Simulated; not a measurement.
# Computing U for Eu and Ni in EuNi2Ge2

Aim: a Hubbard U for Eu and Ni in EuNi2Ge2 from linear response.

Calculated with an electronic-structure code; functionals named at each step; plane waves, U on orthogonalised atomic orbitals unless named otherwise, collinear spin, no spin–orbit coupling.

## 1. The starting structure

The structure is tetragonal, space group I4/mmm (No. 139). Conventional cell: a = 4.106 Å, b = 4.106 Å, c = 10.049 Å, α = 90.00°, β = 90.00°, γ = 90.00°. Nearest to Eu lie 8 Ge at 3.21 Å and 8 Ni at 3.24 Å. Nearest to Ni lie 4 Ge at 2.35 Å and 4 Ni at 2.90 Å and 4 Eu at 3.24 Å. Ge has 4 Ni at 2.35 Å and 1 Ge at 2.72 Å and 4 Eu at 3.21 Å nearest. Farther neighbours are not listed.

The cell comes from a database of computed structures, and need not be the one that the compound takes in experiment.

## 2. Choosing the state

The response depends on the magnetic state, so a state is chosen first, with a typed U.

One start converged, under PBE with U = 6.12 eV on Eu f, ortho-atomic projectors.

File input.yaml:

```yaml
crystal:
  lattice:
    - [-2.05314955, 2.05314955, 5.024630128]
    - [2.05314955, -2.05314955, 5.024630128]
    - [2.05314955, 2.05314955, -5.024630128]
  atoms:
    - { symbol: Eu, position: [0.0, 0.0, 0.0], spin: 7.0 }
    - { symbol: Ni, position: [0.25, 0.75, 0.5], spin: 1.0 }
    - { symbol: Ni, position: [0.75, 0.25, 0.5], spin: 1.0 }
    - { symbol: Ge, position: [0.63527249, 0.63527249, 0.0] }
    - { symbol: Ge, position: [0.36472751, 0.36472751, 0.0] }
magnetization:
  spin_polarized: true
kpoints:
  mp_grid: { grid: [10, 10, 10] }
hamiltonian:
  xc: pbe
  hubbard:
    sites: [{ species: Eu, l: f, u_eff: 6.12 }]
    projectors: ortho-atomic
scf:
  occupations: { method: fermi_dirac, width: 0.1 }
output:
  eigenvalues: true
```

Launch:

```
$ dft run input.yaml --threads 4 --pin off --max-ram 8192MiB --backend cpu --events-out ev --progress --plain --runs-dir out
```

Numbers of over 12 decimals in the logs are rounded to 6 here.

Output:

```text
Engine: dft, aarch64-unknown-linux-gnu
Pseudopotentials: kind: paw
Pseudopotential: Eu, paw, valence charge 17, recommended cutoff 420 eV (normal), Eu.paw
Pseudopotential: Ni, paw, valence charge 18, recommended cutoff 420 eV (normal), Ni.paw
Pseudopotential: Ge, paw, valence charge 14, recommended cutoff 420 eV (normal), Ge.paw
Functional definition: PBE
  parameter kappa = 0.804
  parameter beta = 0.066725
  exchange = pbe_x(kappa = kappa, mu = beta*pi^2/3)
  correlation = pbe_c(beta = beta)
Crystal: 5 atoms, lattice volume = 84.724 Å³
Basis set: ecut = 420 eV, 1677 PW (Γ)
Bands: 54, of which v1, the nominal top of the filled ones, is band 41 counted from 1 (40 counted from 0)
Symmetry: 16 space group operations
Space group: I4/mmm (ITA 139), of the structure as read, at distance tolerance 4.4e-5 Å
Magnetic group: BNS 139.531 (UNI 1191), of the structure as read, at distance tolerance 4.4e-5 Å
k-points: 102 of 1000
Non-local potential: Eu, projectors of the file, l = 0: 3, l = 1: 2, l = 2: 2, l = 3: 3
Non-local potential: Ni, projectors of the file, l = 0: 3, l = 1: 2, l = 2: 3, l = 3: 1
Non-local potential: Ge, projectors of the file, l = 0: 2, l = 1: 2, l = 2: 3, l = 3: 1
PAW form: soft (Blöchl's): semilocal exchange-correlation on the pseudo side does not see the compensation charge
PAW one-centre angular grid: Eu, 590 points (default); XC on 64 Gauss nodes
PAW one-centre angular grid: Ni, 590 points (default); XC on 64 Gauss nodes
PAW one-centre angular grid: Ge, 590 points (default); XC on 64 Gauss nodes
[...]
Magnetization: 7.1702 μB (44.0851 up, 36.9149 down)
Absolute magnetization: 7.2250 μB (∫|ρ↑−ρ↓|, with the PAW one-centre terms)
Spin contamination: 0.1173 ħ² per cell (⟨S²⟩ above its minimum at these occupations)
Per-site moments (μB) at R_I (Å): [(6.893216, 1.322497), (0.028880, 0.971318), (0.028880, 0.971318), (-0.0049128, 0.971318), (-0.0049128, 0.971318)]
Free energy (F): -29038.324681 eV
Harris-Foulkes:  -29038.324681 eV  (|F-HF|=1.95e-8)
Internal energy: -29038.210252 eV  (E = F + TS)
E sigma→0 (E₀):  -29038.267466 eV
Entropy (-TS):   -0.114429 eV (-22.886 meV/atom)
Fermi energy:    14.008976 eV
--- Per-component energies (eV) ---
  E_band       = -809.321937
  E_kinetic    = 1147.974905
  E_local      = -14696.970325  (includes V_loc(G=0)·N_el)
  E_nonlocal   = 2590.663349
  E_hartree    = 6318.446522
  E_xc         = -500.913059
  E_vxc        = -554.853095  (∫ρ·V_xc dr)
  E_hubbard    = 0.296214  (on-site DFT+U / exact-exchange correction)
  E_vhub       = -20.597486  (the Hubbard potential's part of the band-sum identity)
  E_paw        = -13695.222015  (= ΣΔE_a)
  E_vpaw       = -1912.419787  (= ΣTr[D̂ρ^β])
  E_aug_tail   = 0.001616  (compensation charges beyond the density's cutoff)
  E_ewald      = -10202.487459
  E_smearing   = -0.114429  (= −TS)
  E_closure    = 0.000000  (closes the sum)
  Σ components = -29038.324681   (vs F -29038.324681, Δ=0.00e0)
--- Band table (eV; the first three rows and the last of 204) ---
  k-point 0 ↑: bands = [... 37 lower, 12.6514, 12.6643, 12.7522, 12.8968, 12.9158, 12.9158, 13.1331, 14.3096, ... 9 higher]
  k-point 1 ↑: bands = [... 37 lower, 12.6160, 12.6775, 12.6928, 12.8696, 12.8761, 12.9251, 13.3859, 14.1346, ... 9 higher]
  k-point 2 ↑: bands = [... 37 lower, 12.5832, 12.6861, 12.6926, 12.8042, 12.9575, 12.9807, 13.4864, 13.8496, ... 9 higher]
  k-point 101 ↓: bands = [... 37 lower, 15.3961, 16.5875, 17.0938, 17.4631, 17.4631, 19.0692, 19.7374, 19.7998, ... 9 higher]
Occupation matrices written to <dir>
[key lines of the parts left out:]
SCF converged after 21 iterations (11 of them in the search for the orbital order of the open f shells)
```

Run time: 41 s. Hardware: 4 threads of Arm Neoverse V2, shared host; peak memory 1.1 GiB.

Spin moment in the sphere by atom:

```tsv
atom	spin moment in the sphere (μB)
Eu1	6.89
Ni2	0.03
Ni3	0.03
Ge4	0.00
Ge5	0.00
```

## 3. PBE

A run without U, to see what the plain functional makes of this start.

File input.yaml:

```yaml
crystal:
  lattice:
    - [-2.05314955, 2.05314955, 5.024630128]
    - [2.05314955, -2.05314955, 5.024630128]
    - [2.05314955, 2.05314955, -5.024630128]
  atoms:
    - { symbol: Eu, position: [0.0, 0.0, 0.0], spin: 7.6 }
    - { symbol: Ni, position: [0.25, 0.75, 0.5] }
    - { symbol: Ni, position: [0.75, 0.25, 0.5] }
    - { symbol: Ge, position: [0.63527249, 0.63527249, 0.0] }
    - { symbol: Ge, position: [0.36472751, 0.36472751, 0.0] }
magnetization:
  spin_polarized: true
kpoints:
  mp_grid: { grid: [11, 11, 11] }
hamiltonian:
  xc: pbe
scf:
  occupations: { method: fermi_dirac, width: 0.1 }
output:
  eigenvalues: true
```

Output:

```text
Warning: where an SCF of this run starts from atoms to list the orders of its open shells, Eu (site 0, from 0) starts with 6.32 μB on its 4f shell and 0.68 μB on its 5d shell, in the place of the 7.60 μB that the deck gives it: its open shells can hold no more by Hund's first rule. To start from spheres of the given moment, type scf.initial_density.shell_occupations: []
[...]
Crystal: 5 atoms, lattice volume = 84.724 Å³
Basis set: ecut = 420 eV, 1677 PW (Γ)
Bands: 54, of which v1, the nominal top of the filled ones, is band 41 counted from 1 (40 counted from 0)
Symmetry: 16 space group operations
[...]
k-points: 126 of 1331
[...]
Starting moments: Σ|m| = 7.6 μB on 1 of 5 sites
[...]
SCF iter  16: F=-29038.953785 eV  HF=-29038.953786 eV  |F-HF|=2.15e-8  |Δ(HF+E_count)|=   1.88e-9  Δρ=4.47e-6 (↑4.47e-6 ↓5.42e-7)  dr2=2.04e-8  dr2_m=3.88e-9  M=6.896 μB ∫|m|=6.958 μB  ethr=3.88e-11  ⟨swp⟩=8.3  Hψ=48919  notcnv=0
SCF 1 converged in 16 iterations: F = -29038.953785 eV  dr2 = 2.04e-8
[...]
SCF converged after 16 iterations
Magnetization: 6.8960 μB (43.9480 up, 37.0520 down)
Absolute magnetization: 6.9570 μB (∫|ρ↑−ρ↓|, with the PAW one-centre terms)
[...]
Per-site moments (μB) at R_I (Å): [(6.630368, 1.322497), (0.032851, 0.971318), (0.032851, 0.971318), (-0.00586761, 0.971318), (-0.00586761, 0.971318)]
Free energy (F): -29038.953785 eV
[...]
Internal energy: -29038.759579 eV  (E = F + TS)
E sigma→0 (E₀):  -29038.856682 eV
Entropy (-TS):   -0.194207 eV (-38.841 meV/atom)
Fermi energy:    14.135733 eV
[...]
--- Band table (eV; the first three rows and the last of 252) ---
  k-point 0 ↑: bands = [... 37 lower, 13.6284, 13.6284, 13.7053, 13.7639, 13.7673, 13.7803, 13.7803, 14.1264, ... 9 higher]
  k-point 1 ↑: bands = [... 37 lower, 13.6380, 13.6504, 13.7202, 13.7572, 13.7715, 13.7804, 13.7827, 14.0456, ... 9 higher]
  k-point 2 ↑: bands = [... 37 lower, 13.6625, 13.6932, 13.6995, 13.7415, 13.7890, 13.8000, 13.8035, 13.9051, ... 9 higher]
  k-point 125 ↓: bands = [... 37 lower, 15.4449, 16.3568, 17.1241, 17.3019, 17.4319, 17.9398, 17.9857, 18.0658, ... 9 higher]
```

Run time: 26 s. Hardware: 4 threads; peak memory 1 GiB; 1.7 min of CPU time.

This step gave:

- magnetization: 6.896 μB
- final state: ferromagnetic
- largest moment: 6.63 μB

## 4. PBE, one cell

The cheapest recipe shifts the site in the one cell.

Changes to input.yaml since step 3:

```diff
@@ -14,5 +14,10 @@
 kpoints:
-  mp_grid: { grid: [11, 11, 11] }
+  mp_grid: { grid: [10, 10, 10] }
 hamiltonian:
   xc: pbe
+  hubbard:
+    sites:
+      - { species: Eu, l: f, u_eff: linear-response }
+      - { species: Ni, l: d, u_eff: linear-response }
+    projectors: ortho-atomic
 scf:
```

Output:

```text
[...]
davidson cushion auto → off  (block headroom 9 ≥ Hubbard manifold empty extent 6; pin scf.eigensolver.cushion to override)
LR-U cycle 1: input U_eff = [0.000, 0.000, 0.000] eV
Crystal: 5 atoms, lattice volume = 84.724 Å³
Basis set: ecut = 420 eV, 1677 PW (Γ)
Bands: 54, of which v1, the nominal top of the filled ones, is band 41 counted from 1 (40 counted from 0)
Symmetry: 16 space group operations
[...]
k-points: 102 of 1000
[...]
Starting moments: Σ|m| = 7.6 μB on 1 of 5 sites
[...]
SCF iter  12: F=—  HF=-29038.953295 eV  |F-HF|=—  |Δ(HF+E_count)|=   2.25e-3  Δρ=4.85e-4 (↑4.85e-4 ↓3.79e-4)  dr2=8.15e-5  dr2_m=1.12e-4  M=6.884 μB ∫|m|=6.946 μB  β_m=0.30  ethr=8.22e-8  ⟨swp⟩=4.3  Hψ=46756  notcnv=0
[...]
spin-set hold released at iteration 12 (site moments contracting): the magnetisation degrees of freedom join the quasi-Newton model from the next iteration; the mixer history was flushed
SCF iter  13: F=—  HF=-29038.953941 eV  |F-HF|=—  |Δ(HF+E_count)|=   6.47e-4  Δρ=3.32e-4 (↑1.54e-4 ↓3.32e-4)  dr2=1.02e-4  dr2_m=2.65e-5  M=6.888 μB ∫|m|=6.950 μB  β_m=0.65  ethr=8.22e-8  ⟨swp⟩=3.0  Hψ=21712  notcnv=0
[...]
SCF iter  29: F=-29038.954628 eV  HF=-29038.954628 eV  |F-HF|=0.00e0  |Δ(HF+E_count)|=    0.00e0  Δρ=2.46e-8 (↑2.37e-8 ↓2.46e-8)  dr2=8.00e-13  dr2_m=2.33e-13  M=6.893 μB ∫|m|=6.955 μB  ethr=1.98e-12 (applied; sched 1.00e-12)  ⟨swp⟩=2.0  Hψ=19519  notcnv=0
SCF 1 converged in 29 iterations: F = -29038.954628 eV  dr2 = 8.00e-13
[...]
SCF 2 converged in 13 iterations: F = -29038.871236 eV  dr2 = 4.61e-12
Symmetry: 8 space group operations
k-points: 102 of 1000 (time reversal used)
[...]
SCF 3 converged in 15 iterations: F = -29038.843038 eV  dr2 = 3.17e-12
LR-U cycle 1: largest |computed − input| of the U and V asked for = 8.6851 eV
LR-U result after 1 cycle(s), on one cell, whose images are shifted too, at d_alpha = 0.0125 eV:
  orbit [0]: n₀ = 6.6721, χ₀ = -1.1971 eV⁻¹, χ = -0.1345 eV⁻¹, U = 6.546 eV (written back: yes)
  orbit [1, 2]: n₀ = 8.9277, χ₀ = -0.5550 eV⁻¹, χ = -0.0948 eV⁻¹, U = 8.685 eV (written back: yes)
Signs of the perturbation — each orbit's converged response is one sign's alone; on orbit [0], the minus sign is not solved: the plus sign's trace and free energy read its response alike; on orbit [1, 2], the minus sign is not solved: the plus sign's trace and free energy read its response alike
[...]
SCF 4 converged in 18 iterations: F = -29031.019121 eV  dr2 = 6.12e-9
[...]
SCF converged after 18 iterations
Magnetization: 7.2002 μB (44.1001 up, 36.8999 down)
Absolute magnetization: 7.2314 μB (∫|ρ↑−ρ↓|, with the PAW one-centre terms)
[...]
Per-site moments (μB) at R_I (Å): [(6.902037, 1.322497), (0.022449, 0.971318), (0.022449, 0.971318), (0.0014496, 0.971318), (0.0014496, 0.971318)]
Free energy (F): -29031.019121 eV
[...]
Internal energy: -29030.927194 eV  (E = F + TS)
E sigma→0 (E₀):  -29030.973157 eV
Entropy (-TS):   -0.091927 eV (-18.385 meV/atom)
Fermi energy:    13.548358 eV
[...]
--- Band table (eV; the first three rows and the last of 204) ---
  k-point 0 ↑: bands = [... 37 lower, 12.0646, 12.0974, 12.0974, 12.1017, 12.1356, 12.6627, 12.6627, 14.1031, ... 9 higher]
  k-point 1 ↑: bands = [... 37 lower, 12.0272, 12.0881, 12.0884, 12.1267, 12.1348, 12.6776, 12.7873, 13.8653, ... 9 higher]
  k-point 2 ↑: bands = [... 37 lower, 12.0158, 12.0681, 12.0900, 12.1277, 12.2644, 12.6266, 12.9130, 13.4772, ... 9 higher]
  k-point 101 ↓: bands = [... 37 lower, 15.2638, 16.5146, 17.0894, 17.2968, 17.2968, 18.7550, 19.4547, 19.9675, ... 9 higher]
Occupation matrices written to <dir>
```

The job ended after 1.8 min (4 threads; peak memory 1.6 GiB).

The response of each shell:

```tsv
site	electrons	χ₀ (1/eV)	χ (1/eV)	U (eV)
Eu1	6.672	-1.197	-0.1345	6.55
Ni2 and 1 alike	8.928	-0.5550	-0.09476	8.69
```

For Eu1 the on-site elements alone give 1/χ₀ − 1/χ = 6.60 eV, the inverses of the full matrices 6.31 eV, and the program reports 6.55 eV, after an interpolation towards a dense mesh that it makes on unshifted meshes and on single cells of several shells. The state, moments and gap printed next belong to the closing SCF at this U.

This step gave:

| Quantity | Value |
| --- | --- |
| magnetization | 7.2 μB |
| final state | ferromagnetic |
| largest moment | 6.902 μB |

U on Eu is 6.55 eV. All images of the site are shifted together here, so the value is not converged.

(Part 1 of 2 ends here.)

[Logs and program files are shortened in this print: banners, set-up blocks, solver, clock and traceback lines can be left out without a mark of their own.]

[Logs are printed without paths, hosts, clocks, repeated set-up lines and the standing remarks that a program may print on its own settings, such as how far it seeks lower states.]

[Hosts, paths, dates, database ids (printed as entryN), source tags and the programs' standing remarks are cut or masked in the printed files.]

[Where a cell is said to come from a database of computed structures, the database is the Materials Project.]
